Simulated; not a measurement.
**CdSe (Cadmoselite): band gap by G0W0 on PBE**

Wanted: the fundamental gap of CdSe (Cadmoselite) with a many-body correction, and what it costs.

Method: PBE, then G0W0 on it, plane waves, PAW.

This is a report of a sequence of runs, with most program output left out.

The database entry behind the starting cell differs from later determinations by our own check (inner coordinate of an old entry), so it need not match the best structure at ambient conditions.

## Step 1: Set-up

Symmetry: P6_3mc, No. 186, hexagonal system. Conventional cell: a = 4.300 Å, b = 4.300 Å, c = 7.020 Å, α = 90.00°, β = 90.00°, γ = 120.00°. Cd has 4 Se at 2.61 to 2.70 Å nearest. Nearest to Se lie 4 Cd at 2.61 to 2.70 Å. Farther neighbours and most contacts between anions are not listed.

The cell and positions come from the Crystallography Open Database and are kept as given unless a step says otherwise. The default PAW set here is soft_2. Its files were made with PBE.

## Step 2: Bands along the symmetry lines

The cheap functional maps the bands first; the places of the edges decide which points the dearer methods must see.

This step: DFT, PBE, plane waves, PAW.

Input file input.yaml:

```yaml
crystal:
  lattice:
    - [4.3, 0.0, 0.0]
    - [-2.15, 3.7239092363, 0.0]
    - [0.0, 0.0, 7.02]
  atoms:
    - { symbol: Cd, position: [0.3333333333, 0.6666666667, 0.0] }
    - { symbol: Cd, position: [0.6666666667, 0.3333333333, 0.5] }
    - { symbol: Se, position: [0.3333333333, 0.6666666667, 0.385] }
    - { symbol: Se, position: [0.6666666667, 0.3333333333, 0.885] }
kpoints:
  mp_grid: { grid: [6, 6, 4] }
  band_path:
    path:
      - [[0.0, 0.0, 0.0], [0.5, 0.0, 0.0], [0.33333333, 0.33333333, 0.0], [0.0, 0.0, 0.0], [0.0, 0.0, 0.5], [0.5, 0.0, 0.5], [0.33333333, 0.33333333, 0.5], [0.0, 0.0, 0.5]]
      - [[0.5, 0.0, 0.5], [0.5, 0.0, 0.0]]
      - [[0.33333333, 0.33333333, 0.5], [0.33333333, 0.33333333, 0.0]]
    npoints: 10
hamiltonian:
  xc: pbe
scf:
  occupations: { method: fermi_dirac, width: 0.02 }
  n_extra_bands: 5
output:
  eigenvalues: true
  write_density: true
  write_potential: true
  elf: true
  volumetric_format: npy
```

Run with:

```sh
$ dft run input.yaml --threads 3 --pin off --max-ram 92160MiB --backend cuda --events-out ev --progress --plain --runs-dir out --devices 1 --max-vram 13GiB
```

Elapsed: 8.9 s, on 1 × NVIDIA H100 80GB HBM3 (shared by 6 runs) with 3 threads of AMD EPYC 7R13 (Zen 3), shared host; peak memory 0.92 GiB; 6 s of CPU time.

This step gave:

```
filled bands         : 36
gap                  : 0.7019 eV
valence top at       : Γ
conduction bottom at : Γ
least direct gap     : 0.7019 eV
```

The gap is direct, at Γ.

The electronic bands at the labelled points (eV, zero at the top of the highest nominally filled band):

```csv
point,band 33,band 34,band 35,band 36,band 37,band 38,band 39,band 40
Γ,-0.72,-0.01,0.00,0.00,0.70,2.12,5.89,5.89
halfway,-2.17,-1.34,-0.44,-0.43,2.62,3.45,5.21,5.90
M,-2.56,-1.85,-1.24,-0.83,3.23,3.31,4.81,6.15
halfway,-2.65,-2.14,-1.40,-1.32,3.94,4.26,4.67,6.14
K,-3.06,-1.79,-1.79,-1.78,4.39,4.80,4.80,7.05
halfway,-2.48,-1.69,-0.76,-0.56,3.06,4.08,5.15,5.53
Γ,-0.72,-0.01,0.00,0.00,0.70,2.12,5.89,5.89
halfway,-0.62,-0.62,-0.11,-0.11,1.73,2.23,5.70,5.97
A,-0.37,-0.37,-0.37,-0.37,2.34,2.34,5.82,5.82
halfway,-1.34,-1.34,-0.91,-0.91,3.40,3.40,4.97,4.97
L,-1.38,-1.38,-1.29,-1.29,2.99,2.99,4.79,4.79
halfway,-2.02,-2.02,-1.12,-1.12,3.51,3.51,5.24,5.24
H,-2.48,-2.48,-1.06,-1.06,3.80,3.80,5.92,5.92
halfway,-1.37,-1.37,-1.21,-1.21,3.77,3.77,4.97,4.97
A,-0.37,-0.37,-0.37,-0.37,2.34,2.34,5.82,5.82
jump to L,-1.38,-1.38,-1.29,-1.29,2.99,2.99,4.79,4.79
halfway,-2.09,-1.72,-1.06,-1.00,2.84,3.37,5.15,5.20
M,-2.56,-1.85,-1.24,-0.83,3.23,3.31,4.81,6.15
jump to H,-2.48,-2.48,-1.06,-1.06,3.80,3.80,5.92,5.92
halfway,-2.90,-2.00,-1.42,-1.42,4.32,4.32,4.85,6.39
K,-3.06,-1.79,-1.79,-1.78,4.39,4.80,4.80,7.05
```

Electrostatic potential energy in the ac plane at fractional y = 0.333, with atoms of Cd and Se within 0.2 Å of it. With pseudopotentials it is smooth inside the atoms' cores, unlike the true potential.

Ten even steps from '_' (-18 eV) to '@' (12 eV), each cell a mean:
```
%%%%%%%%%%%%##--::--::::**%%
@@%%%%%%%%%%++::==**++::==##
@@@@@@@@@@%%++::++****----##
@@@@@@@@@@%%**::--====::++%%
@@@@@@@@@@@@%%++::::::==##@@
@@@@@@@@@@@@@@%%##****%%@@@@
@@@@@@@@@@@@@@%%%%##%%%%@@@@
@@@@@@@@@@@@%%##**++**##%%@@
@@@@@@@@@@@@##==::....--**%%
@@@@@@@@@@%%++..______..==##
@@@@@@@@@@%%==__________--##
@@@@@@@@@@%%++..________--##
@@%%%%%%%%%%**--..____::++%%
@@%%%%%%@@@@%%**==--==++%%%%
@@@@@@@@@@@@@@%%%%##%%%%@@@@
@@@@@@@@@@@@@@@@@@@@@@@@@@@@
@@@@@@@@@@@@@@@@@@@@@@@@@@@@
@@@@@@@@@@@@@@@@@@@@@@@@@@@@
@@@@@@@@@@@@@@@@@@@@@@@@@@@@
@@@@%%@@@@@@@@@@@@@@@@@@@@@@
@@%%%%%%%%@@@@@@%%%%%%%%@@@@
%%%%%%%%%%@@%%##==--==**%%@@
```
Columns run along a (4.3 Å; values clipped at the 3rd and 97th percentile), rows up along c (7.0 Å). Atoms in or near the plane, at fractional coordinates: Cd at (0.67, 0.50), Se at (0.67, 0.88).

Valence density in the ac plane at fractional y = 0.333, with atoms of Cd and Se within 0.2 Å of it. It is the smooth field of the valence electrons, not physical close to the nuclei.

Values in e/Å³, 22 rows by 14 columns, each cell a mean:
```
 0  0  0  0  0  0  0  1  3  5  3  1  1  0
 0  0  0  0  0  0  1  2 10 23 15  3  1  0
 0  0  0  0  0  0  1  3 14 33 20  4  1  0
 0  0  0  0  0  0  0  1  5 10  7  2  1  0
 0  0  0  0  0  0  0  1  1  2  1  1  0  0
 0  0  0  0  0  0  0  0  0  1  1  0  0  0
 0  0  0  0  0  0  0  0  0  0  0  0  0  0
 0  0  0  0  0  0  0  0  0  1  1  0  0  0
 0  0  0  0  0  0  0  1  2  4  3  1  0  0
 0  0  0  0  0  0  0  3  8 14 10  4  1  0
 0  0  0  0  0  0  1  5 14 23 18  7  1  0
 0  0  0  0  0  0  1  4 11 18 14  5  1  0
 0  0  0  0  0  0  0  1  4  7  5  2  1  0
 0  0  0  0  0  0  0  0  1  1  1  0  0  0
 0  0  0  0  0  0  0  0  0  0  0  0  0  0
 0  0  0  0  0  0  0  0  0  0  0  0  0  0
 0  0  0  0  0  0  0  0  0  0  0  0  0  0
 0  0  0  0  0  0  0  0  0  0  0  0  0  0
 0  0  0  0  0  0  0  0  0  0  0  0  0  0
 0  0  0  0  0  0  0  0  0  0  0  0  0  0
 0  0  0  0  0  0  0  0  0  0  0  0  0  0
 0  0  0  0  0  0  0  0  1  1  1  0  0  0
```
Columns run along a (4.3 Å), rows up along c (7.0 Å). Atoms in or near the plane, at fractional coordinates: Cd at (0.67, 0.50), Se at (0.67, 0.88).

## Step 3: One-shot GW

G0W0 replaces the xc potential by the self-energy, built once from these orbitals. Only a window of levels is corrected, while the sums run over the empty bands that the input names.

This step: G0W0 on PBE, plane waves, PAW.

input.yaml, the sections that differ from step 2:

```yaml
kpoints:
  mp_grid: { grid: [6, 6, 2] }
scf:
  occupations: { method: fixed }
gw:
  n_empty_bands: 721
  ecut_chi: 200.0
  qp_bands: [v2, c2]
  qp_kpoints: band_edges
  screening: { model: contour_deformation }
# crystal, hamiltonian: as in step 2
# output: removed
```

The job ended after 69 s (1 × NVIDIA H100 80GB HBM3 (shared by 6 runs) with 3 threads; peak memory 2.8 GiB; 1.9 min of CPU time).

Numbers from this step:

```yaml
bands_summed: 757
rpa_eps_infinity_on_this_mesh_eigenvalues: 15.57, 15.57, 15.85
plane_waves_in_the_screening_matrix: 701
q_points_in_the_mesh: 72
g0w0_gap_on_the_mesh: 1.318 eV
k_of_the_valence_top: 0, 0, 0
k_of_the_conduction_bottom: 0, 0, 0
starting_gap_on_the_mesh: 0.7031 eV
z_at_the_valence_top: 0.7244
z_at_the_conduction_bottom: 0.7561
least_direct_g0w0_gap_on_the_computed_points: 1.318 eV
```

The gap on the mesh goes from 0.70 eV to 1.32 eV, a correction of +0.61 eV. Between the two edge states, bare exchange in place of the xc potential would open the gap by 5.88 eV, and correlation takes back 5.26 eV.

Limits: finite bands, cutoff and mesh; no spin-orbit coupling; coarse k mesh. v1 is the top filled band, c1 the lowest empty one. The levels before and after the correction (eV, zero at the valence-band top of each column):

```csv
,conduction bottom,valence top
Kohn-Sham,0.70,0.00
G0W0,1.32,0.00
```

```csv
,level,occupation,energy (eV)
Kohn-Sham,Γ v2-v1,2,0.000
Kohn-Sham,Γ c1,0,0.703
Kohn-Sham,Γ c2,0,2.123
G0W0,Γ v2-v1,2,0.000
G0W0,Γ c1,0,1.318
G0W0,Γ c2,0,2.840
```

How the two edges are built up, in eV (the quasiparticle level is the starting level plus Σx plus Σc less Vxc):

```csv
run,edge,start,Σx,Σc,Vxc,Z,QP
G0W0,valence top,7.48,-19.88,1.74,-17.47,0.72,6.82
G0W0,conduction bottom,8.18,-9.39,-3.52,-12.87,0.76,8.14
```

## Step 4: What spin-orbit coupling does to the gap

The many-body steps leave out spin-orbit coupling, so its effect is taken from a two-component run, with twice the bands.

This step: DFT, PBE with spin-orbit coupling, plane waves, PAW.

input.yaml, the sections that differ from step 3:

```yaml
kpoints:
  mp_grid: { grid: [6, 6, 4] }
  band_path:
    path:
      - [0.0, 0.0, 0.0]
      - [0.5, 0.0, 0.0]
      - [0.33333333, 0.33333333, 0.0]
      - [0.0, 0.0, 0.5]
      - [0.5, 0.0, 0.5]
      - [0.33333333, 0.33333333, 0.5]
    npoints: 1
scf:
  occupations: { method: fermi_dirac, width: 0.02 }
  n_extra_bands: 10
magnetization:
  noncollinear: true
  spin_orbit: true
output:
  eigenvalues: true
# crystal, hamiltonian: as in step 3
# gw: removed
```

Wall time 11 s (1 × NVIDIA H100 80GB HBM3 (shared by 6 runs) with 3 threads); peak memory 1 GiB.

This step gave:

- gap: 0.5865 eV
- valence top at: Γ
- conduction bottom at: Γ
- least direct gap: 0.5865 eV

The gap stands −0.12 eV against PBE.

With spin-orbit coupling the PBE gap goes from 0.702 eV to 0.586 eV, a change of −0.115 eV, read at the same corners and edge points and on the mesh. Added to the G0W0 gap, 1.318 eV, it gives 1.202 eV.

## Step 5: Outcome

```yaml
pbe_gap: 0.70 eV, direct
g0w0_gap_on_the_mesh: 1.32 eV, from k = Γ to k = Γ
with_the_spin_orbit_change: 1.20 eV
gw_settings: 6×6×2 mesh, 721 empty bands, screening to 200 eV
known_limits: not at the basis limit; coarse k mesh
```

**Reading.** The correction moves the gap on the mesh from 0.70 eV to 1.32 eV (+0.61 eV): the valence edge shifts by −0.66 eV and the conduction edge by −0.04 eV on the run's own scale. Z is 0.72 and 0.76 at the edges, as usual for well-defined quasiparticles. The GW step took 69 s, about 7.7 times the 8.9 s of the PBE step. Bands and cutoff are finite, so the gap is not at the basis limit. The miss can reach some tenths of an eV and take either sign; the mesh is an error of its own. The 6×6×2 mesh is coarse for this cell (its supercell is 14 Å along the shortest edge). The RPA ε∞ on it, from the PBE start, is 15.57 and 15.85; such meshes misread the long-range screening, most where the gap is narrow.

[Paths, hosts, dates, memory and timing lines, banners, echoed tables and standing remarks are left out of the program output.]

[Logs are printed without paths, hosts, clocks, repeated set-up lines and the standing remarks that a program may print on its own settings, such as how far it seeks lower states.]

[Runs of the session that timed out or met a known fault of the program may be left out.]

[Cells called generated may have been cut or substituted from an entry of the Crystallography Open Database or the Materials Project.]

[Hosts, paths, dates, database ids (printed as entryN), source tags and the programs' standing remarks are cut or masked in the printed files.]
